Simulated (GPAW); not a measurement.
## Li K-edge XANES of Li2S (P6_3/mmc)

Aim: the near-edge shape at the Li K edge of Li2S (P6_3/mmc), and what the core hole does to it.

Method: X-ray absorption from dipole matrix elements to empty bands, plane-wave PAW LDA, in GPAW 26.7.0.

## (1) Starting point

The structure is hexagonal, space group P6_3/mmc (No. 194). Conventional cell: a = 3.929 Å, b = 3.929 Å, c = 7.107 Å, α = 90.00°, β = 90.00°, γ = 120.00°. Nearest to S lie 8 Li at 2.43 to 2.53 Å. Li has 1 Li at 2.24 Å and 4 S at 2.43 to 2.53 Å nearest. Farther neighbours and most contacts between anions are not listed.

## (2) Ground state of the crystal

A plain self-consistent run shows whether there is a gap, which decides the set-up of the core-hole run.

Input file scf.py:

```python
import numpy as np
from ase import Atoms
from ase.parallel import parprint, paropen
from gpaw import GPAW, PW, FermiDirac, Mixer, MixerDif, setup_paths
from gpaw.test import gen
setup_paths.insert(0, '.')
gen('Li', name='nch1s', xcname='LDA', corehole=(1, 0, 0), write_xml=True)
from gpaw.mpi import world
world.barrier()

atoms = Atoms('S2Li4',
    cell=[[3.929312, 0, 0],
     [-1.964656, 3.40288401, 0],
     [0, 0, 7.107135]],
    scaled_positions=[[0.66666667, 0.33333333, 0.75],
     [0.33333333, 0.66666667, 0.25],
     [0.33333333, 0.66666667, 0.592125],
     [0.33333333, 0.66666667, 0.907875],
     [0.66666667, 0.33333333, 0.407875],
     [0.66666667, 0.33333333, 0.092125]],
    pbc=True)
atoms.calc = calc = GPAW(legacy_gpaw=True, mode=PW(500, force_complex_dtype=True), xc='LDA', setups={2: 'nch1s'},
    kpts={'size': (7, 7, 4), 'gamma': True}, occupations=FermiDirac(0.05),
    charge=0, mixer=Mixer(0.1, 5, 50), maxiter=150,
    convergence={'density': 0.0001, 'eigenstates': 1e-6}, txt='scf.txt')
energy = atoms.get_potential_energy() + calc.get_reference_energy()
ef = calc.get_fermi_level()
out = dict(energy=energy, fermi=ef, forces=atoms.get_forces().tolist())
parprint(f'all-electron energy {energy:.4f} eV, Fermi level {ef:.4f} eV')
ev = np.array([[calc.get_eigenvalues(k, s) for k in range(len(calc.get_ibz_k_points()))] for s in range(calc.get_number_of_spins())])
out['homo'], out['lumo'], out['counts'] = ev[ev < ef].max(), ev[ev > ef].min(), sorted(set((ev < ef).sum((0, 2)).tolist()))
out['filled'] = (ev[:, 0] < ef).sum(1).tolist()
import json
with paropen('out.json', 'w') as f:
    json.dump(out, f)
```

Run with:

```
$ OMP_NUM_THREADS=1 mpirun -n 4 gpaw python scf.py
```

Numbers of over 12 decimals in the logs are rounded to 6 here.

What it wrote:

```text
Input parameters:
  convergence: {density: 0.0001,
                eigenstates: 1e-06}
  kpts: {gamma: True,
         size: (7, 7, 4)}
  maxiter: 150
  mixer: {backend: pulay,
          beta: 0.1,
          method: separate,
          nmaxold: 5,
          weight: 50}
  mode: {ecut: 500.0,
         force_complex_dtype: True,
         name: pw}
  occupations: {fixmagmom: False,
                name: fermi-dirac,
                width: 0.05}
  setups: {2: nch1s}

Initialize ...

[... PAW data sets ...]

Reference energy: -22447.603078  # eV

Spin-paired calculation

[... convergence settings ...]
Symmetries present (total): 4
  [... symmetry matrices ...]

196 k-points: 7 x 7 x 4 Monkhorst-Pack grid + [0.000000,0.000000,1/8]
39 k-points in the irreducible part of the Brillouin zone
       k-points in crystal coordinates                weights
   0:     0.00000000    0.00000000    0.00000000          1/196
   1:     0.00000000    0.00000000    0.25000000          2/196
   2:     0.00000000    0.00000000    0.50000000          1/196
   3:     0.14285714    0.00000000   -0.25000000          6/196
   4:     0.14285714    0.00000000    0.00000000          6/196
   5:     0.14285714    0.00000000    0.25000000          6/196
   6:     0.14285714    0.00000000    0.50000000          6/196
   7:     0.14285714    0.14285714    0.00000000          6/196
   8:     0.14285714    0.14285714    0.25000000          8/196
   9:     0.14285714    0.14285714    0.50000000          6/196
          ...
  38:     0.42857143    0.42857143    0.50000000          6/196

Wave functions: Plane wave expansion
  Cutoff energy: 500.000 eV
  Number of coefficients (min, max): 2383, 2438
  Pulay-stress correction: 0.000000 eV/Ang^3 (de/decut=0.000000)
  Using FFTW library
  Wavefunction extrapolation:
    Improved wavefunction reuse through dual PAW basis

Occupation numbers: Fermi-Dirac:
  width: 0.0500  # eV

Eigensolver
   Davidson(niter=2)

Densities:
  Coarse grid: 21*21*40 grid
  Fine grid: 42*42*80 grid
  Total Charge: 0.000000

Density mixing:
  Method: separate
  Backend: pulay
  Linear mixing parameter: 0.1
  old densities: 5
  Width of damping distribution: 1.1
  Damping of long wavelength oscillations: 50

[... Hamiltonian set-up ...]
Number of atoms: 6
Number of atomic orbitals: 24
Number of bands in calculation: 14
Number of valence electrons: 16
Bands to converge: occupied

... initialized

Initializing position-dependent things.

Density initialized from atomic densities
Creating initial wave functions:
  14 bands from LCAO basis set

        Li

        Li  S

        S   Li

            Li

Atomic positions and initial magnetic moments

Positions:
   0 S      1.964656    1.134295    5.330351    ( 0.0000,  0.0000,  0.0000)
   1 S     -0.000000    2.268589    1.776784    ( 0.0000,  0.0000,  0.0000)
   2 Li    -0.000000    2.268589    4.208312    ( 0.0000,  0.0000,  0.0000)
   3 Li    -0.000000    2.268589    6.452390    ( 0.0000,  0.0000,  0.0000)
   4 Li     1.964656    1.134295    2.898823    ( 0.0000,  0.0000,  0.0000)
   5 Li     1.964656    1.134295    0.654745    ( 0.0000,  0.0000,  0.0000)

Unit cell:
           periodic     x           y           z      points  spacing
  1. axis:    yes    3.929312    0.000000    0.000000    21     0.1620
  2. axis:    yes   -1.964656    3.402884    0.000000    21     0.1620
  3. axis:    yes    0.000000    0.000000    7.107135    40     0.1777

  Lengths:   3.929312   3.929312   7.107135
  Angles:   90.000000  90.000000 120.000000

Effective grid spacing dv^(1/3) = 0.1753

iter:   1   -24.955647
iter:   2   -24.900486   -1.88  -0.94
iter:   3   -24.772225   -2.12  -0.99
iter:   4   -24.767039   -3.07  -1.33
iter:   5   -24.762540   -2.90  -1.59
iter:   6   -24.761566c  -3.97  -2.29
iter:   7   -24.761440c  -4.97  -2.42
iter:   8   -24.761401c  -4.53  -2.76
iter:   9   -24.761311c  -5.29  -2.95
iter:  10   -24.761310c  -6.95c -3.59
iter:  11   -24.761309c  -6.51c -3.78
iter:  12   -24.761304c  -6.83c -3.63
iter:  13   -24.761303c  -8.10c -4.25c

Converged after 13 iterations.

Dipole moment: (0.001161, -0.000717, -0.000117) |e|*Ang

Energy contributions relative to reference atoms: (reference = -22447.603078)

Kinetic:        +24.329094
Potential:      -23.514816
External:        +0.000000
XC:             -25.644389
Entropy (-ST):   -0.000000
Local:           +0.068808
SIC:             +0.000000
--------------------------
Free energy:    -24.761303
Extrapolated:   -24.761303

Showing only first 2 kpts
 Kpt  Band  Eigenvalues  Occupancy
  0     6      1.45918    2.00000
  0     7      1.46898    2.00000
  0     8      4.80666    0.00000
  0     9      6.32693    0.00000

  1     6      1.38186    2.00000
  1     7      1.39146    2.00000
  1     8      5.42062    0.00000
  1     9      6.57253    0.00000

Fermi level: 3.46163

Gap: 3.088 eV
Transition (v -> c):
  (s=0, k=0, n=7, [0.00, 0.00, 0.00]) -> (s=0, k=33, n=8, [0.43, 0.29, 0.00])
Direct/indirect transitions are different
Direct gap: 3.338 eV
Transition at: (s=0, k=0, n=7, [0.00, 0.00, 0.00])

Forces in eV/Ang:
  0 S     0.00000   -0.16272   -0.02504
  1 S     0.00000    0.16291    0.02481
  2 Li    0.00000   -0.05749   -0.00240
  3 Li    0.00000   -0.05707   -0.00003
  4 Li    0.00000    0.05588    0.00497
  5 Li    0.00000    0.05715   -0.00240
Scalar-relativistic atomic LDA calculation for Li (Lithium, Z=3)
Core hole in 1s state (1s occupation: 2.0)
300 radial gridpoints.
|------------------------------------------------|
|------------------------------------------------|
[... the atom generator's iteration count ...]

Energy contributions:
-------------------------
Kinetic:       +7.239206
XC:            -1.652020
Potential:    -12.922674
-------------------------
Total:         -7.335488

state      eigenvalue         ekin         rmax
-----------------------------------------------
1s^2.0 :    -1.878344     3.502985        0.365
2s^1.0 :    -0.105610     0.233235        3.124
2p^0.0 :    -0.041382     0.137004        3.898
-----------------------------------------------
(units: Bohr and Hartree)

Generating PAW setup
Kinetic energy of the core from tauc = 7.006868
Cutoffs:
rc(s)=2.000
rc(p)=2.000
rc(d)=2.000
rc(vbar)=1.800
rc(comp)=2.000
rc(nct)=2.000

Kinetic energy of the core states: 7.005971
Charge: 0.0
Core electrons: 2.0
Valence electrons: 1.0
Pseudo-core charge: 0.168869
Shape function alpha=2.500
Pseudo-electron charge 1.164086
state    eigenvalue         norm
--------------------------------
2s(1) :    -0.105610     0.995217
*s    :     0.894390
2p(0) :    -0.041382     0.995581
*p    :     0.958618
*d    :     0.000000
--------------------------------

Diagonalizing with gridspacing h=0.050

state   all-electron     PAW
-------------------------------
2s:      -0.105610    -0.105589
2p:      -0.041382    -0.041286
*d:                    0.026692
*f:                    0.061621
-------------------------------
all-electron energy -22472.3644 eV, Fermi level 3.4616 eV
```

Wall time 13 s (4 MPI ranks of Intel Xeon Platinum 8488C (Sapphire Rapids), shared host); peak memory 0.2 GiB; 51 s of CPU time.

The mesh shows a gap of 3.09 eV, so the hole is first treated in a charged cell, without the excited electron.

## (3) Spectrum without a core hole, Li atom 3

This cheap baseline ignores the attraction of the hole: it shows the absorber's empty states as they are in the ground state. The data set with a hole of occupation 0 only carries the core orbital.

The absorber has 1 Li at 2.24 Å, 1 S at 2.43 Å, 3 S at 2.53 Å and 3 Li at 2.62 Å (8-fold, site symmetry 3m).

Input file xas.py:

```python
import numpy as np
from ase import Atoms
from ase.parallel import parprint, paropen
from gpaw import GPAW, PW, FermiDirac, Mixer, MixerDif, setup_paths
from gpaw.test import gen
setup_paths.insert(0, '.')
gen('Li', name='nch1s', xcname='LDA', corehole=(1, 0, 0), write_xml=True)
from gpaw.mpi import world
world.barrier()

atoms = Atoms('S2Li4',
    cell=[[3.929312, 0, 0],
     [-1.964656, 3.40288401, 0],
     [0, 0, 7.107135]],
    scaled_positions=[[0.66666667, 0.33333333, 0.75],
     [0.33333333, 0.66666667, 0.25],
     [0.33333333, 0.66666667, 0.592125],
     [0.33333333, 0.66666667, 0.907875],
     [0.66666667, 0.33333333, 0.407875],
     [0.66666667, 0.33333333, 0.092125]],
    pbc=True)
atoms.calc = calc = GPAW(legacy_gpaw=True, mode=PW(500, force_complex_dtype=True), xc='LDA', setups={2: 'nch1s'},
    kpts={'size': (7, 7, 4), 'gamma': True}, occupations=FermiDirac(0.02),
    charge=0, mixer=Mixer(0.1, 5, 50), maxiter=150,
    convergence={'density': 0.0001, 'eigenstates': 1e-6}, txt='scf.txt')
energy = atoms.get_potential_energy() + calc.get_reference_energy()
ef = calc.get_fermi_level()
out = dict(energy=energy, fermi=ef, forces=atoms.get_forces().tolist())
parprint(f'all-electron energy {energy:.4f} eV, Fermi level {ef:.4f} eV')
ev = np.array([[calc.get_eigenvalues(k, s) for k in range(len(calc.get_ibz_k_points()))] for s in range(calc.get_number_of_spins())])
out['homo'], out['lumo'], out['counts'] = ev[ev < ef].max(), ev[ev > ef].min(), sorted(set((ev < ef).sum((0, 2)).tolist()))
out['filled'] = (ev[:, 0] < ef).sum(1).tolist()

from ase.units import Ha
from gpaw.xas import dipole_matrix_elements
nb = int(calc.get_number_of_electrons() / 2) + 60
top, nb = nb, nb + 8 + nb // 12
nscf = calc.fixed_density(kpts={'size': (5, 5, 3), 'gamma': True}, nbands=nb,
    convergence={'bands': top, 'eigenstates': 5e-3}, maxiter=60, txt='nscf.txt')
cell = atoms.cell.array
ops = [cell.T @ U.T @ np.linalg.inv(cell.T) for U in nscf.wfs.kd.symmetry.op_scc]
filled = [8]  # bands filled in the ground state, by spin
E = np.arange(-25, 34, 0.1)
fwhm = np.interp(E, [4, 25], [0.9, 3.5])
Y, X, zero, highest = 0, 0, 1e9, 1e9
for spin in range(nscf.get_number_of_spins()):
    wfs = nscf.wfs
    mine = wfs.bd.get_slice()  # this rank's bands
    A = dipole_matrix_elements(wfs.setups[2])
    eps = np.zeros((wfs.kd.nibzkpts, nb))
    d = np.zeros((3, A.shape[1], wfs.kd.nibzkpts, nb), complex)
    for kpt in wfs.kpt_u:
        if kpt.s == spin and 2 in kpt.P_ani:
            eps[kpt.k, mine] = kpt.eps_n * Ha
            d[:, :, kpt.k, mine] = (kpt.weight * wfs.nspins / 2) ** 0.5 * np.inner(A, kpt.P_ani[2])
    world.sum(eps)
    world.sum(d)
    T = np.einsum('amkn,bmkn->abkn', d, d.conj()).real
    T = sum(np.einsum('ai,ijkn,bj->abkn', R, T, R) for R in ops) / len(ops)
    empty = np.ones_like(eps, bool) & (np.arange(nb) >= filled[spin])
    zero, highest = min(zero, eps[empty].min()), min(highest, eps[:, top - 1].min())
    lines = [(eps, T, empty)] if spin == 0 else lines + [(eps, T, empty)]
for eps, T, empty in lines:
    f = np.einsum('aakn->akn', T).reshape(3, -1)
    x = eps.ravel() - zero
    w = np.interp(x, E, fwhm) / 2.35482
    g = np.exp(-0.5 * ((E[:, None] - x) / w) ** 2) / (w * (2 * np.pi) ** 0.5)
    Y = Y + (f * empty.ravel()) @ g.T
    X = X + (f * ~empty.ravel()) @ g.T
out.update(E=E.round(2).tolist(), xas=Y.tolist(), xes=X.tolist(), zero=zero, valid=highest - zero, nk=len(eps), nb=nb)
for i in range(0, len(E), 10):
    parprint(f'{E[i]:7.2f}', *(f'{v:10.3e}' for v in Y[:, i]))
import json
with paropen('out.json', 'w') as f:
    json.dump(out, f)
```

Run with:

```
$ OMP_NUM_THREADS=1 mpirun -n 4 gpaw python xas.py
```

What it wrote:

```text
Input parameters:
  convergence: {density: 0.0001,
                eigenstates: 1e-06}
  kpts: {gamma: True,
         size: (7, 7, 4)}
  maxiter: 150
  mixer: {backend: pulay,
          beta: 0.1,
          method: separate,
          nmaxold: 5,
          weight: 50}
  mode: {ecut: 500.0,
         force_complex_dtype: True,
         name: pw}
  occupations: {fixmagmom: False,
                name: fermi-dirac,
[...]
*p    :     0.958618
*d    :     0.000000
--------------------------------

Diagonalizing with gridspacing h=0.050

state   all-electron     PAW
-------------------------------
2s:      -0.105610    -0.105589
2p:      -0.041382    -0.041286
*d:                    0.026692
*f:                    0.061621
-------------------------------
all-electron energy -22472.3644 eV, Fermi level 4.0361 eV
[...]
32.00  1.315e-03  1.165e-03  9.893e-04
  33.00  1.264e-03  1.162e-03  1.028e-03
[key lines of the parts left out:]
Converged after 13 iterations.
Dipole moment: (0.001161, -0.000717, -0.000117) |e|*Ang
Free energy:    -24.761303
Fermi level: 4.03609
```

Elapsed: 24 s, on 4 MPI ranks; peak memory 0.24 GiB; 94 s of CPU time.

The Li K spectrum, Li atom 3, no core hole (energy from the lowest empty level; intensity scaled to a mean of 1 over the first 20 eV; polarised curves are means over the symmetry-equivalent atoms):

```csv
E (eV),isotropic,ε ⊥ c,ε ∥ c
-2.0,0.00,0.00,0.00
-1.5,0.00,0.00,0.00
-1.0,0.00,0.00,0.00
-0.5,0.03,0.04,0.01
0.0,0.14,0.17,0.08
0.5,0.42,0.47,0.31
1.0,0.67,0.71,0.59
1.5,0.53,0.52,0.56
2.0,0.52,0.48,0.61
2.5,0.92,0.75,1.25
3.0,1.34,1.20,1.64
3.5,1.41,1.43,1.38
4.0,1.49,1.29,1.90
4.5,1.43,1.45,1.40
5.0,1.06,1.29,0.61
5.5,0.70,0.85,0.40
6.0,0.71,0.75,0.65
6.5,0.92,0.83,1.10
7.0,1.00,0.88,1.24
7.5,1.05,1.04,1.06
8.0,1.07,1.17,0.88
8.5,0.98,1.09,0.76
9.0,0.90,0.99,0.72
9.5,0.97,1.03,0.85
10.0,1.14,1.17,1.08
10.5,1.25,1.28,1.21
11.0,1.24,1.30,1.13
11.5,1.17,1.25,1.01
12.0,1.11,1.16,1.01
12.5,1.09,1.09,1.08
13.0,1.09,1.06,1.14
13.5,1.08,1.04,1.15
14.0,1.06,1.03,1.12
14.5,1.05,1.04,1.07
15.0,1.06,1.09,1.00
15.5,1.06,1.14,0.92
16.0,1.06,1.16,0.84
16.5,1.03,1.16,0.78
17.0,1.01,1.13,0.76
17.5,0.99,1.09,0.78
18.0,0.97,1.03,0.85
18.5,0.95,0.95,0.95
19.0,0.93,0.86,1.07
19.5,0.92,0.78,1.18
20.0,0.90,0.73,1.25
20.5,0.87,0.69,1.24
21.0,0.84,0.67,1.17
21.5,0.79,0.66,1.04
22.0,0.74,0.65,0.91
22.5,0.69,0.64,0.79
23.0,0.66,0.64,0.70
23.5,0.63,0.62,0.65
24.0,0.61,0.61,0.62
24.5,0.59,0.59,0.61
25.0,0.57,0.56,0.59
25.5,0.54,0.54,0.56
26.0,0.51,0.51,0.52
26.5,0.47,0.47,0.47
27.0,0.44,0.44,0.43
27.5,0.40,0.40,0.39
28.0,0.37,0.37,0.36
28.5,0.34,0.34,0.33
29.0,0.32,0.32,0.30
29.5,0.30,0.31,0.28
30.0,0.30,0.31,0.27
30.5,0.29,0.31,0.26
31.0,0.29,0.31,0.25
```

Main maxima below 24 eV (height): 1.0 eV (0.67), 4.2 eV (1.51), 7.9 eV (1.08) and 10.7 eV (1.26). A K edge sees empty p states on the absorber.

The same matrix elements for filled bands give the Li K emission of Li atom 3 (ground-state approximation; energy from the lowest empty level, largest value 1):

```csv
E (eV),emission
-24.00,0.00
-23.25,0.00
-22.50,0.00
-21.75,0.00
-21.00,0.00
-20.25,0.00
-19.50,0.00
-18.75,0.00
-18.00,0.00
-17.25,0.00
-16.50,0.00
-15.75,0.00
-15.00,0.01
-14.25,0.15
-13.50,0.07
-12.75,0.00
-12.00,0.00
-11.25,0.00
-10.50,0.00
-9.75,0.00
-9.00,0.00
-8.25,0.00
-7.50,0.00
-6.75,0.05
-6.00,0.42
-5.25,0.81
-4.50,0.91
-3.75,0.33
-3.00,0.04
-2.25,0.00
-1.50,0.00
-0.75,0.00
0.00,0.00
0.75,0.00
1.50,0.00
2.25,0.00
3.00,0.00
```

Emission maxima: -14.0 eV (0.17) and -4.8 eV (1.00).

## (4) Supercell without a hole, the energy reference

The photon energy needs a difference of total energies, so the cell and mesh of the coming hole run are first run without a hole.

Changes to scf.py since step 2:

```diff
@@ -10,15 +10,27 @@
 
-atoms = Atoms('S2Li4',
-    cell=[[3.929312, 0, 0],
-     [-1.964656, 3.40288401, 0],
+atoms = Atoms('S6Li12',
+    cell=[[0, 6.80576801, 0],
+     [-5.89396799, 3.40288401, 0],
      [0, 0, 7.107135]],
-    scaled_positions=[[0.66666667, 0.33333333, 0.75],
-     [0.33333333, 0.66666667, 0.25],
-     [0.33333333, 0.66666667, 0.592125],
-     [0.33333333, 0.66666667, 0.907875],
-     [0.66666667, 0.33333333, 0.407875],
-     [0.66666667, 0.33333333, 0.092125]],
+    scaled_positions=[[0.33333333, 0.66666667, 0.75],
+     [0.66666667, 0, 0.75],
+     [0, 0.33333333, 0.75],
+     [0.33333333, 0, 0.25],
+     [0.66666667, 0.33333333, 0.25],
+     [0, 0.66666667, 0.25],
+     [0.33333333, 0, 0.592125],
+     [0.66666667, 0.33333333, 0.592125],
+     [0, 0.66666667, 0.592125],
+     [0.33333333, 0, 0.907875],
+     [0.66666667, 0.33333333, 0.907875],
+     [0, 0.66666667, 0.907875],
+     [0.33333333, 0.66666667, 0.407875],
+     [0.66666667, 0, 0.407875],
+     [0, 0.33333333, 0.407875],
+     [0.33333333, 0.66666667, 0.092125],
+     [0.66666667, 0, 0.092125],
+     [0, 0.33333333, 0.092125]],
     pbc=True)
-atoms.calc = calc = GPAW(legacy_gpaw=True, mode=PW(500, force_complex_dtype=True), xc='LDA', setups={2: 'nch1s'},
-    kpts={'size': (7, 7, 4), 'gamma': True}, occupations=FermiDirac(0.05),
+atoms.calc = calc = GPAW(legacy_gpaw=True, mode=PW(500, force_complex_dtype=True), xc='LDA', setups={6: 'nch1s'},
+    kpts={'size': (3, 3, 2), 'gamma': True}, occupations=FermiDirac(0.02),
     charge=0, mixer=Mixer(0.1, 5, 50), maxiter=150,
```

Run with:

```
$ OMP_NUM_THREADS=1 mpirun -n 4 gpaw python scf.py
```

What it wrote:

```text
Input parameters:
  convergence: {density: 0.0001,
                eigenstates: 1e-06}
  kpts: {gamma: True,
         size: (3, 3, 2)}
  maxiter: 150
  mixer: {backend: pulay,
          beta: 0.1,
          method: separate,
          nmaxold: 5,
          weight: 50}
  mode: {ecut: 500.0,
         force_complex_dtype: True,
         name: pw}
  occupations: {fixmagmom: False,
                name: fermi-dirac,
[...]
--------------------------------
2s(1) :    -0.105610     0.995217
*s    :     0.894390
2p(0) :    -0.041382     0.995581
*p    :     0.958618
*d    :     0.000000
--------------------------------

Diagonalizing with gridspacing h=0.050

state   all-electron     PAW
-------------------------------
2s:      -0.105610    -0.105589
2p:      -0.041382    -0.041286
*d:                    0.026692
*f:                    0.061621
-------------------------------
all-electron energy -67417.0209 eV, Fermi level 2.6459 eV
[key lines of the parts left out:]
Converged after 12 iterations.
Dipole moment: (-0.000000, 0.001247, -0.000121) |e|*Ang
Free energy:    -74.211636
Fermi level: 2.64591
```

Wall time 16 s (4 MPI ranks); peak memory 0.27 GiB.

Reference energy: -67417.021 eV with the cores included.

(Continued in part 2 of 3.)

[Banner, clock and machine lines of the logs are left out without a mark of their own.]

[Logs are printed without paths, hosts, clocks, repeated set-up lines and the standing remarks that a program may print on its own settings, such as how far it seeks lower states.]

[Hosts, paths, dates, database ids (printed as entryN), source tags and the programs' standing remarks are cut or masked in the printed files.]

[Lists of maxima count a maximum above −3 eV only where it reaches 4 % of the highest in the window and stands out from its surroundings by 2 % of it (1.5 % where it reaches 55 %); shoulders and weaker maxima are passed over, and of the rest the first, up to two pre-edge ones and the few strongest are named.]
